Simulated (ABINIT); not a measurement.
**MoSe2 (P6_3/mmc): Bethe-Salpeter spectra with ABINIT**

Wanted: excitons and ε₂ of MoSe2 (P6_3/mmc), with cost.

Calculated with ABINIT 10.8.3; PBE and many-body steps on it, plane waves.

Most raw output is cut from this account.

The database entry behind the starting cell has ideal inner coordinates that were not refined, so it need not match the best structure at ambient conditions.

### Step 1. Set-up

It takes space group P6_3/mmc (No. 194, hexagonal). The conventional cell has a = 3.288 Å, b = 3.288 Å, c = 12.900 Å, α = 90.00°, β = 90.00°, γ = 120.00°. Nearest to Mo lie 6 Se at 2.49 Å. Se has 3 Mo at 2.49 Å nearest. Farther neighbours and most contacts between anions are not listed.

The cell and positions come from the Crystallography Open Database and are kept as given unless a step says otherwise.

### Step 2. Empty states on the mesh, 3×3×1 mesh, 225 bands

This step: ABINIT 10.8.3; DFT, PBE, plane waves, norm-conserving pseudopotentials.

The sums over transitions need many empty states on a uniform mesh; this step solves for them.

File run.abi:

```
acell 3*1.0 Angstrom
rprim 
  3.287999999975 0.000000000006 0.000000000000
  -1.643999999993 2.847491527619 0.000000000000
  0.000000000000 0.000000000000 12.900000000000
ntypat 2
znucl 42 34
natom 6
typat 1 1 2 2 2 2
xred 
  0.333333333333 0.666666666667 0.250000000000
  0.666666666667 0.333333333333 0.750000000000
  0.333333333333 0.666666666667 0.625000000000
  0.666666666667 0.333333333333 0.125000000000
  0.333333333333 0.666666666667 0.875000000000
  0.666666666667 0.333333333333 0.375000000000
pp_dirpath "pseudos"
pseudos "Mo.upf, Se.upf"
ecut 48
ngkpt 3 3 1
nshiftk 1
shiftk 0 0 0
kptopt 1
chksymbreak 0
iscf -2
irdden 1
istwfk *1
nband 225
nbdbuf 20
tolwfr 1e-09
nstep 60
prtvol 0
indata_prefix "in"
outdata_prefix "out"
tmpdata_prefix "tmp"
```

On the command line:

```console
$ OMP_NUM_THREADS=2 mpirun -n 3 abinit run.abi > log
```

Wall time 1.7 min (3 MPI ranks of Arm Neoverse V1, shared host); peak memory 0.4 GiB.

This step gave:

```yaml
gap: 0.8933 eV
k_of_the_valence_top: 0, 0, 0
k_of_the_conduction_bottom: 0.3333, 0.3333, 0
least_direct_gap: 1.376 eV
k_points_computed: 3
lowest_point_of_the_top_converged_band_above_the_valence_top: 54.9303 eV
```

On this mesh the gap is 0.893 eV.

The density comes from a self-consistent run that is not shown.

### Step 3. Screening, 3×3×1 mesh, 205 bands, screening to 130.6 eV

The RPA dielectric matrix is built and inverted for each q.

This step: RPA screening on PBE, plane waves, norm-conserving pseudopotentials.

run.abi, as its differences from that of step 2:

```diff
@@ -24,10 +24,11 @@
 chksymbreak 0
-iscf -2
-irdden 1
 istwfk *1
-nband 225
-nbdbuf 20
-tolwfr 1e-09
-nstep 60
-prtvol 0
+occopt 1
+irdwfk 1
+optdriver 3
+nband 205
+ecuteps 4.8
+inclvkb 2
+awtr 1
+symchi 1
 indata_prefix "in"
```

On the command line:

```console
$ OMP_NUM_THREADS=1 mpirun -n 8 abinit run.abi > log
```

The job ended after 68 s (8 MPI ranks; peak memory 3.6 GiB; 9 min of CPU time).

This step gave:

| Item | Value |
| --- | --- |
| ε∞ with local fields, on this mesh, along the program's q direction | 18.62 |
| the same without local fields | 21.02 |
| plasma frequency | 37.62 eV |
| plane waves in the screening matrix | 379 |

Local fields lower ε∞ by 11 %. On a Γ-centred mesh this coarse the value itself is usually too large, while a short band sum pulls it down.

### Step 4. Self-energy, 3×3×1 mesh, 205 bands, screening to 130.6 eV

The self-energy is evaluated for the states that the input lists, and the levels follow from it, in one-shot runs by the linearised quasiparticle equation.

This step: G0W0 on PBE, plane waves, norm-conserving pseudopotentials.

run.abi, as its differences from that of step 3:

```diff
@@ -27,8 +27,17 @@
 irdwfk 1
-optdriver 3
+optdriver 4
 nband 205
+gwcalctyp 0
+ecutsigx 48
+symsigma 1
+nkptgw 2
+kptgw 
+  0.0000000000 0.0000000000 0.0000000000
+  0.3333333333 0.3333333333 0.0000000000
+bdgw 
+  61 64
+  61 64
 ecuteps 4.8
-inclvkb 2
-awtr 1
-symchi 1
+irdscr 1
+ppmodel 1
 indata_prefix "in"
```

Run time: 13 s. Hardware: 8 MPI ranks; peak memory 2 GiB; 1.7 min of CPU time.

This step gave:

```yaml
g0w0_gap_on_the_points_computed: 1.454 eV
starting_gap_on_the_mesh: 0.8933 eV
k_of_the_valence_top: 0, 0, 0
k_of_the_conduction_bottom: 0.3333, 0.3333, 0
least_direct_g0w0_gap_on_the_computed_points: 1.948 eV
```

The gap on the mesh goes from 0.89 eV to 1.45 eV, a correction of +0.56 eV.

The gap opens by 0.561 eV; the next steps shift the empty bands rigidly by 0.572 eV, the correction at the start's least direct gap.

### Step 5. Excitons

Light makes an electron and a hole together. The Bethe-Salpeter equation adds their screened attraction and their exchange, in a window of bands around the gap.

This step: Bethe-Salpeter equation on PBE with a scissors shift, plane waves, norm-conserving pseudopotentials.

run.abi, as its differences from that of step 4:

```diff
@@ -27,17 +27,17 @@
 irdwfk 1
-optdriver 4
-nband 205
-gwcalctyp 0
-ecutsigx 48
-symsigma 1
-nkptgw 2
-kptgw 
-  0.0000000000 0.0000000000 0.0000000000
-  0.3333333333 0.3333333333 0.0000000000
-bdgw 
-  61 64
-  61 64
-ecuteps 4.8
+optdriver 99
+bs_calctype 1
+mbpt_sciss 0.572 eV
+bs_loband 56
+nband 70
+bs_exchange_term 1
+bs_coulomb_term 11
+bs_coupling 0
+bs_algorithm 1
+bs_freq_mesh 0 5 0.05 eV
+zcut 0.1 eV
+ecuteps 3
+ecutwfn 24
+inclvkb 2
 irdscr 1
-ppmodel 1
 indata_prefix "in"
```

Wall time 14 s (8 MPI ranks); peak memory 1.1 GiB; 1.9 min of CPU time.

This step gave:

| Property | Result |
| --- | --- |
| direct gap of the transition levels | 1.948 eV |
| transitions in the window | 504 |
| first strong exciton (over a fiftieth of the strongest listed) | 1.601 eV |
| lowest state | 1.599 eV |
| binding of the lowest state below the direct gap | 0.3494 eV |
| Coulomb term of one mesh cell | 0.2136 eV |

The binding is 1.6 times the screened Coulomb term of one mesh cell (0.21 eV), so it is not shown settled.

The lowest state lies at 1.599 eV, 0.349 eV under the direct gap.

Lines within 3 meV are set at the lowest of them, and the highest group, which the list may cut short, is left out. Lines of the exciton spectrum (strongest = 100):

```csv
position (eV),lines merged,"oscillator strength, relative"
1.599,4,100
2.087,4,1.6
2.558,1,0.0
2.597,1,3.3
2.718,1,0.0
2.732,2,0.0
2.779,2,0.0
```

The ε₂ has structure finer than the step of the table below, so its rows give means over 0.2 eV, whole bins alone (the curve runs from 0 to 5 eV). Peaks (eV: height): BSE 1.60: 48.6, 3.35: 41.7; no electron-hole interaction 1.95: 33.1, 3.70: 37.3, 4.85: 12.5; Kohn-Sham, no shift 1.40: 32.8, 3.10: 37.6, 4.30: 12.6.

Mean over the three Cartesian directions of q; broadening 0.1 eV; transition window only. Limits: finite bands, cutoff and mesh; no spin-orbit coupling; coarse k mesh; exciton not shown settled in the k mesh. The ε₂ by photon energy; means over each step:

```csv
photon energy (eV),BSE,no electron-hole interaction,"Kohn-Sham, no shift"
0.2,0.117,0.0632,0.160
0.4,0.256,0.133,0.356
0.6,0.447,0.218,0.655
0.8,0.761,0.333,1.22
1.0,1.39,0.507,2.72
1.2,3.11,0.805,9.91
1.4,11.4,1.43,29.1
1.6,37.8,3.20,21.0
1.8,12.0,12.6,5.41
2.0,3.97,29.9,2.73
2.2,2.46,18.2,3.62
2.4,2.21,4.67,3.20
2.6,3.54,2.72,5.94
2.8,5.07,3.76,9.62
3.0,16.0,3.22,24.0
3.2,29.6,6.75,31.1
3.4,33.3,10.2,14.9
3.6,10.2,27.3,5.70
3.8,5.17,29.1,5.33
4.0,3.88,12.8,4.86
4.2,5.51,5.40,9.40
4.4,7.41,5.27,9.86
4.6,4.81,5.01,9.35
4.8,4.40,10.3,7.27
```

### Step 6. Model screening

run.abi, as its differences from that of step 5:

```diff
@@ -30,6 +30,6 @@
 mbpt_sciss 0.572 eV
-bs_loband 56
-nband 70
+bs_loband 61
+nband 64
 bs_exchange_term 1
-bs_coulomb_term 11
+bs_coulomb_term 21
 bs_coupling 0
@@ -41,3 +41,4 @@
 inclvkb 2
-irdscr 1
+mdf_epsinf 18.62
+irdden 1
 indata_prefix "in"
```

The job ended after 5.9 s (8 MPI ranks; peak memory 0.36 GiB; 47 s of CPU time).

This step gave:

```yaml
direct_gap_of_the_transition_levels: 1.948 eV
transitions_in_the_window: 36
first_strong_exciton_over_a_fiftieth_of_the_strongest_listed: 1.702 eV
lowest_state: 1.699 eV
binding_of_the_lowest_state_below_the_direct_gap: 0.2486 eV
coulomb_term_of_one_mesh_cell: 0.2136 eV
```

The binding is 1.2 times the screened Coulomb term of one mesh cell (0.21 eV), so it is not shown settled.

The lowest state lies at 1.699 eV, 0.249 eV under the direct gap.

### Step 7. Empty states on the mesh, 6×6×2 mesh, 76 bands

This step: DFT, PBE, plane waves, norm-conserving pseudopotentials.

run.abi, as its differences from that of step 6:

```diff
@@ -19,3 +19,3 @@
 ecut 48
-ngkpt 3 3 1
+ngkpt 6 6 2
 nshiftk 1
@@ -24,21 +24,10 @@
 chksymbreak 0
+iscf -2
+irdden 1
 istwfk *1
-occopt 1
-irdwfk 1
-optdriver 99
-bs_calctype 1
-mbpt_sciss 0.572 eV
-bs_loband 61
-nband 64
-bs_exchange_term 1
-bs_coulomb_term 21
-bs_coupling 0
-bs_algorithm 1
-bs_freq_mesh 0 5 0.05 eV
-zcut 0.1 eV
-ecuteps 3
-ecutwfn 24
-inclvkb 2
-mdf_epsinf 18.62
-irdden 1
+nband 76
+nbdbuf 6
+tolwfr 1e-09
+nstep 60
+prtvol 0
 indata_prefix "in"
```

It took 69 s on 8 MPI ranks; peak memory 0.95 GiB.

Numbers from this step:

* gap: 0.8933 eV
* k of the valence top: 0, 0, 0
* k of the conduction bottom: 0.3333, 0.3333, 0
* least direct gap: 1.376 eV
* k points computed: 14
* lowest point of the top converged band, above the valence top: 2.793 eV

On this mesh the gap is 0.893 eV.

### Step 8. k mesh (6×6×2)

This step: Bethe-Salpeter equation on PBE with a scissors shift, plane waves, norm-conserving pseudopotentials.

run.abi, as its differences from that of step 7:

```diff
@@ -24,10 +24,21 @@
 chksymbreak 0
-iscf -2
+istwfk *1
+occopt 1
+irdwfk 1
+optdriver 99
+bs_calctype 1
+mbpt_sciss 0.572 eV
+bs_loband 61
+nband 64
+bs_exchange_term 1
+bs_coulomb_term 21
+bs_coupling 0
+bs_algorithm 1
+bs_freq_mesh 0 5 0.05 eV
+zcut 0.1 eV
+ecuteps 3
+ecutwfn 24
+inclvkb 2
+mdf_epsinf 18.62
 irdden 1
-istwfk *1
-nband 76
-nbdbuf 6
-tolwfr 1e-09
-nstep 60
-prtvol 0
 indata_prefix "in"
```

The job ended after 15 s (8 MPI ranks; peak memory 2.5 GiB).

This step gave:

* direct gap of the transition levels: 1.948 eV
* transitions in the window: 288
* first strong exciton (over a fiftieth of the strongest listed): 1.842 eV
* lowest state: 1.842 eV
* binding of the lowest state below the direct gap: 0.1059 eV
* Coulomb term of one mesh cell: 0.1068 eV

The binding is 0.99 times the screened Coulomb term of one mesh cell (0.11 eV), so it is not shown settled.

The lowest state lies at 1.842 eV, 0.106 eV under the direct gap.

The window of bands is narrower than in the first exciton run, so this row is not like for like with it.

### Step 9. Empty states on the mesh, 9×9×2 mesh, 76 bands

This step: DFT, PBE, plane waves, norm-conserving pseudopotentials.

run.abi, as its differences from that of step 8:

```diff
@@ -19,3 +19,3 @@
 ecut 48
-ngkpt 6 6 2
+ngkpt 9 9 2
 nshiftk 1
@@ -24,21 +24,10 @@
 chksymbreak 0
+iscf -2
+irdden 1
 istwfk *1
-occopt 1
-irdwfk 1
-optdriver 99
-bs_calctype 1
-mbpt_sciss 0.572 eV
-bs_loband 61
-nband 64
-bs_exchange_term 1
-bs_coulomb_term 21
-bs_coupling 0
-bs_algorithm 1
-bs_freq_mesh 0 5 0.05 eV
-zcut 0.1 eV
-ecuteps 3
-ecutwfn 24
-inclvkb 2
-mdf_epsinf 18.62
-irdden 1
+nband 76
+nbdbuf 6
+tolwfr 1e-09
+nstep 60
+prtvol 0
 indata_prefix "in"
```

Elapsed: 93 s, on 8 MPI ranks; peak memory 1.1 GiB.

This step gave:

| Property | Result |
| --- | --- |
| gap | 0.8933 eV |
| k of the valence top | 0, 0, 0 |
| k of the conduction bottom | 0.3333, 0.3333, 0 |
| least direct gap | 1.376 eV |
| k points computed | 24 |
| lowest point of the top converged band, above the valence top | 2.740 eV |

On this mesh the gap is 0.893 eV.

### Step 10. k mesh (9×9×2)

This step: Bethe-Salpeter equation on PBE with a scissors shift, plane waves, norm-conserving pseudopotentials.

run.abi, as its differences from that of step 9:

```diff
@@ -24,10 +24,21 @@
 chksymbreak 0
-iscf -2
+istwfk *1
+occopt 1
+irdwfk 1
+optdriver 99
+bs_calctype 1
+mbpt_sciss 0.572 eV
+bs_loband 61
+nband 64
+bs_exchange_term 1
+bs_coulomb_term 21
+bs_coupling 0
+bs_algorithm 1
+bs_freq_mesh 0 5 0.05 eV
+zcut 0.1 eV
+ecuteps 3
+ecutwfn 24
+inclvkb 2
+mdf_epsinf 18.62
 irdden 1
-istwfk *1
-nband 76
-nbdbuf 6
-tolwfr 1e-09
-nstep 60
-prtvol 0
 indata_prefix "in"
```

Run time: 32 s. Hardware: 8 MPI ranks; peak memory 3.9 GiB.

This step gave:

```
direct gap of the transition levels                            : 1.948 eV
transitions in the window                                      : 648
first strong exciton (over a fiftieth of the strongest listed) : 1.865 eV
lowest state                                                   : 1.865 eV
binding of the lowest state below the direct gap               : 0.08339 eV
Coulomb term of one mesh cell                                  : 0.08151 eV
```

The binding is 1.0 times the screened Coulomb term of one mesh cell (0.08 eV), so it is not shown settled.

The lowest state lies at 1.865 eV, 0.083 eV under the direct gap.

The ε₂ has structure finer than the step of the table below, so its rows give means over 0.2 eV, whole bins alone (the curve runs from 0 to 5 eV). Peaks (eV: height): BSE 1.95: 5.17, 2.80: 14.2; no electron-hole interaction 2.05: 4.80, 2.90: 13.7; Kohn-Sham, no shift 1.50: 4.69, 2.35: 13.8.

Mean over the three Cartesian directions of q; broadening 0.1 eV; transition window only. Limits: finite bands, cutoff and mesh; no spin-orbit coupling; exciton not shown settled in the k mesh. Table of ε₂ by photon energy; means over each step:

```csv
photon energy (eV),BSE,no electron-hole interaction,"Kohn-Sham, no shift"
0.2,0.0216,0.0183,0.0401
0.4,0.0451,0.0381,0.0863
0.6,0.0729,0.0611,0.148
0.8,0.109,0.0899,0.247
1.0,0.160,0.129,0.452
1.2,0.242,0.188,1.18
1.4,0.402,0.290,3.80
1.6,0.859,0.521,3.26
1.8,3.09,1.44,2.98
2.0,4.35,4.10,7.77
2.2,2.73,2.95,11.6
2.4,6.22,3.36,13.2
2.6,11.1,8.66,12.0
2.8,13.6,11.9,6.65
3.0,12.5,13.2,3.62
3.2,7.83,11.6,1.62
3.4,3.42,5.86,0.670
3.6,1.99,3.42,0.377
3.8,0.799,1.40,0.252
4.0,0.420,0.613,0.182
4.2,0.272,0.358,0.138
4.4,0.194,0.243,0.109
4.6,0.147,0.178,0.0875
4.8,0.115,0.136,0.0718
```

The window of bands is narrower than in the first exciton run, so this row is not like for like with it.

### Step 11. Empty states on the mesh, 12×12×4 mesh, 76 bands

This step: DFT, PBE, plane waves, norm-conserving pseudopotentials.

run.abi, as its differences from that of step 10:

```diff
@@ -19,3 +19,3 @@
 ecut 48
-ngkpt 9 9 2
+ngkpt 12 12 4
 nshiftk 1
@@ -24,21 +24,10 @@
 chksymbreak 0
+iscf -2
+irdden 1
 istwfk *1
-occopt 1
-irdwfk 1
-optdriver 99
-bs_calctype 1
-mbpt_sciss 0.572 eV
-bs_loband 61
-nband 64
-bs_exchange_term 1
-bs_coulomb_term 21
-bs_coupling 0
-bs_algorithm 1
-bs_freq_mesh 0 5 0.05 eV
-zcut 0.1 eV
-ecuteps 3
-ecutwfn 24
-inclvkb 2
-mdf_epsinf 18.62
-irdden 1
+nband 76
+nbdbuf 6
+tolwfr 1e-09
+nstep 60
+prtvol 0
 indata_prefix "in"
```

It took 3.9 min on 8 MPI ranks; peak memory 1.6 GiB; 31 min of CPU time.

This step gave:

```yaml
gap: 0.8933 eV
k_of_the_valence_top: 0, 0, 0
k_of_the_conduction_bottom: 0.3333, 0.3333, 0
least_direct_gap: 1.376 eV
k_points_computed: 57
lowest_point_of_the_top_converged_band_above_the_valence_top: 2.687 eV
```

On this mesh the gap is 0.893 eV.

### Step 12. k mesh (12×12×4)

This step: Bethe-Salpeter equation on PBE with a scissors shift, plane waves, norm-conserving pseudopotentials.

run.abi, as its differences from that of step 11:

```diff
@@ -24,10 +24,21 @@
 chksymbreak 0
-iscf -2
+istwfk *1
+occopt 1
+irdwfk 1
+optdriver 99
+bs_calctype 1
+mbpt_sciss 0.572 eV
+bs_loband 61
+nband 64
+bs_exchange_term 1
+bs_coulomb_term 21
+bs_coupling 0
+bs_algorithm 1
+bs_freq_mesh 0 5 0.05 eV
+zcut 0.1 eV
+ecuteps 3
+ecutwfn 24
+inclvkb 2
+mdf_epsinf 18.62
 irdden 1
-istwfk *1
-nband 76
-nbdbuf 6
-tolwfr 1e-09
-nstep 60
-prtvol 0
 indata_prefix "in"
```

It took 4.4 min on 8 MPI ranks; peak memory 8.4 GiB.

This step gave:

- direct gap of the transition levels: 1.948 eV
- transitions in the window: 2304
- first strong exciton (over a fiftieth of the strongest listed): 1.894 eV
- lowest state: 1.894 eV
- binding of the lowest state below the direct gap: 0.05404 eV
- Coulomb term of one mesh cell: 0.05341 eV

The binding is 1.0 times the screened Coulomb term of one mesh cell (0.05 eV), so it is not shown settled.

The lowest state lies at 1.894 eV, 0.054 eV under the direct gap.

The window of bands is narrower than in the first exciton run, so this row is not like for like with it.

### Step 13. Triplet (no exchange term)

run.abi, as its differences from that of step 12:

```diff
@@ -19,3 +19,3 @@
 ecut 48
-ngkpt 12 12 4
+ngkpt 3 3 1
 nshiftk 1
@@ -30,6 +30,6 @@
 mbpt_sciss 0.572 eV
-bs_loband 61
-nband 64
-bs_exchange_term 1
-bs_coulomb_term 21
+bs_loband 56
+nband 70
+bs_exchange_term 0
+bs_coulomb_term 11
 bs_coupling 0
@@ -41,4 +41,3 @@
 inclvkb 2
-mdf_epsinf 18.62
-irdden 1
+irdscr 1
 indata_prefix "in"
```

The job ended after 14 s (8 MPI ranks; peak memory 1.1 GiB; 1.9 min of CPU time).

The lowest triplet lies at 1.488 eV; without spin-orbit coupling triplets are dark, so no spectrum is read.

### Step 14. First band above the last

run.abi, as its differences from that of step 13:

```diff
@@ -30,5 +30,5 @@
 mbpt_sciss 0.572 eV
-bs_loband 56
+bs_loband 65
 nband 70
-bs_exchange_term 0
+bs_exchange_term 1
 bs_coulomb_term 11
@@ -37,3 +37,3 @@
 bs_freq_mesh 0 5 0.05 eV
-zcut 0.1 eV
+zcut 0.15 eV
 ecuteps 3
```

Wall time 4.3 s (8 MPI ranks); peak memory 0.36 GiB.

The run stopped with an error after 4.3 s.

The program's words: Wrong number of transitions: my_hsize= 0

The fault put into this input: a window without a filled band.

### Step 15. The runs together

Times are wall times on 8 MPI ranks of Arm Neoverse V1, shared host, good to a factor of about two.

```csv
run,mesh,transitions,broadening (eV),direct gap (eV),lowest state (eV),binding (eV),mesh cell's term (eV),tallest peak (eV),height,time
excitons,3×3×1,504,0.1,1.948,1.599,0.349,0.214,1.60,48.6,14 s
model screening,3×3×1,36,0.1,1.948,1.699,0.249,0.214,1.70,43.6,5.9 s
k mesh (6×6×2),6×6×2,288,0.1,1.948,1.842,0.106,0.107,2.95,13.9,15 s
k mesh (9×9×2),9×9×2,648,0.1,1.948,1.865,0.083,0.082,2.80,14.2,32 s
k mesh (12×12×4),12×12×4,2304,0.1,1.948,1.894,0.054,0.053,2.95,14.4,4.4 min
triplet (no exchange term),3×3×1,504,0.1,1.948,1.488,0.460,0.214,-,-,14 s
```

### Step 16. Results

| Property | Result |
| --- | --- |
| excitons | lowest state 1.599 eV (not settled in the k mesh) |
| model screening | lowest state 1.699 eV (not settled in the k mesh) |
| k mesh (6×6×2) | lowest state 1.842 eV (not settled in the k mesh) |
| k mesh (9×9×2) | lowest state 1.865 eV (not settled in the k mesh) |
| k mesh (12×12×4) | lowest state 1.894 eV (not settled in the k mesh) |
| triplet (no exchange term) | lowest state 1.488 eV |

On the 3×3×1 mesh the lowest exciton lies at 1.599 eV, 0.349 eV below the direct gap; one cell of the mesh carries a screened Coulomb term of 0.21 eV by a cubic estimate, rough for this lattice, so this binding is not shown settled. Between the two densest meshes the binding falls by 1.04 of the fall in the mesh cell's term (the screened Coulomb energy of a charge repeated on the supercell that the mesh stands for). The binding is still 1.0 times that term, so the mesh does not resolve the exciton and no limit can be drawn. Model screening, against «excitons (3×3×1)»: the lowest state moves by +0.101 eV (keys changed: bs_loband, nband, bs_coulomb_term, irdscr, mdf_epsinf and irdden). k mesh (6×6×2), against «model screening (3×3×1)»: the lowest state moves by +0.143 eV (keys changed: ngkpt). k mesh (9×9×2), against «k mesh (6×6×2)»: the lowest state moves by +0.022 eV (keys changed: ngkpt). k mesh (12×12×4), against «k mesh (9×9×2)»: the lowest state moves by +0.029 eV (keys changed: ngkpt). Triplet (no exchange term), against «excitons (3×3×1)»: the lowest state moves by −0.111 eV (keys changed: bs_exchange_term). Triplets are dark. A rigid shift treats all transitions alike. In the G0W0 table the openings from the upper filled bands to the empty bands at the same k run from +0.46 to +0.86 eV (median +0.60), where the shift is +0.57 eV, so peaks stand off by such differences. Lines within a few meV of each other can be one level split by numerical noise, or distinct levels. Screening is static and electronic alone, and only transitions inside the band window count. The 3×3×1 mesh is coarse for this cell, which bears on the long-range parts of exchange and screening. The many-body steps are scalar-relativistic: spin-orbit coupling is not in them.

[Paths, hosts, dates, memory and timing lines, banners, echoed tables and standing remarks are left out of the program output.]

[Logs are printed without paths, hosts, clocks, repeated set-up lines and the standing remarks that a program may print on its own settings, such as how far it seeks lower states.]

[Runs of the session that timed out or met a known fault of the program may be left out.]

[Hosts, paths, dates, database ids (printed as entryN), source tags and the programs' standing remarks are cut or masked in the printed files.]

[G0W0 gaps are taken among the corrected bands and points alone; a level outside them can change the order at an edge.]

[Where the unnamed code stands beside ABINIT at settings called matched, ABINIT's density can come from a denser mesh and the files from another edition; pairs whose starting gaps differed by over 0.03 eV were left out, so agreement reads better than it is.]
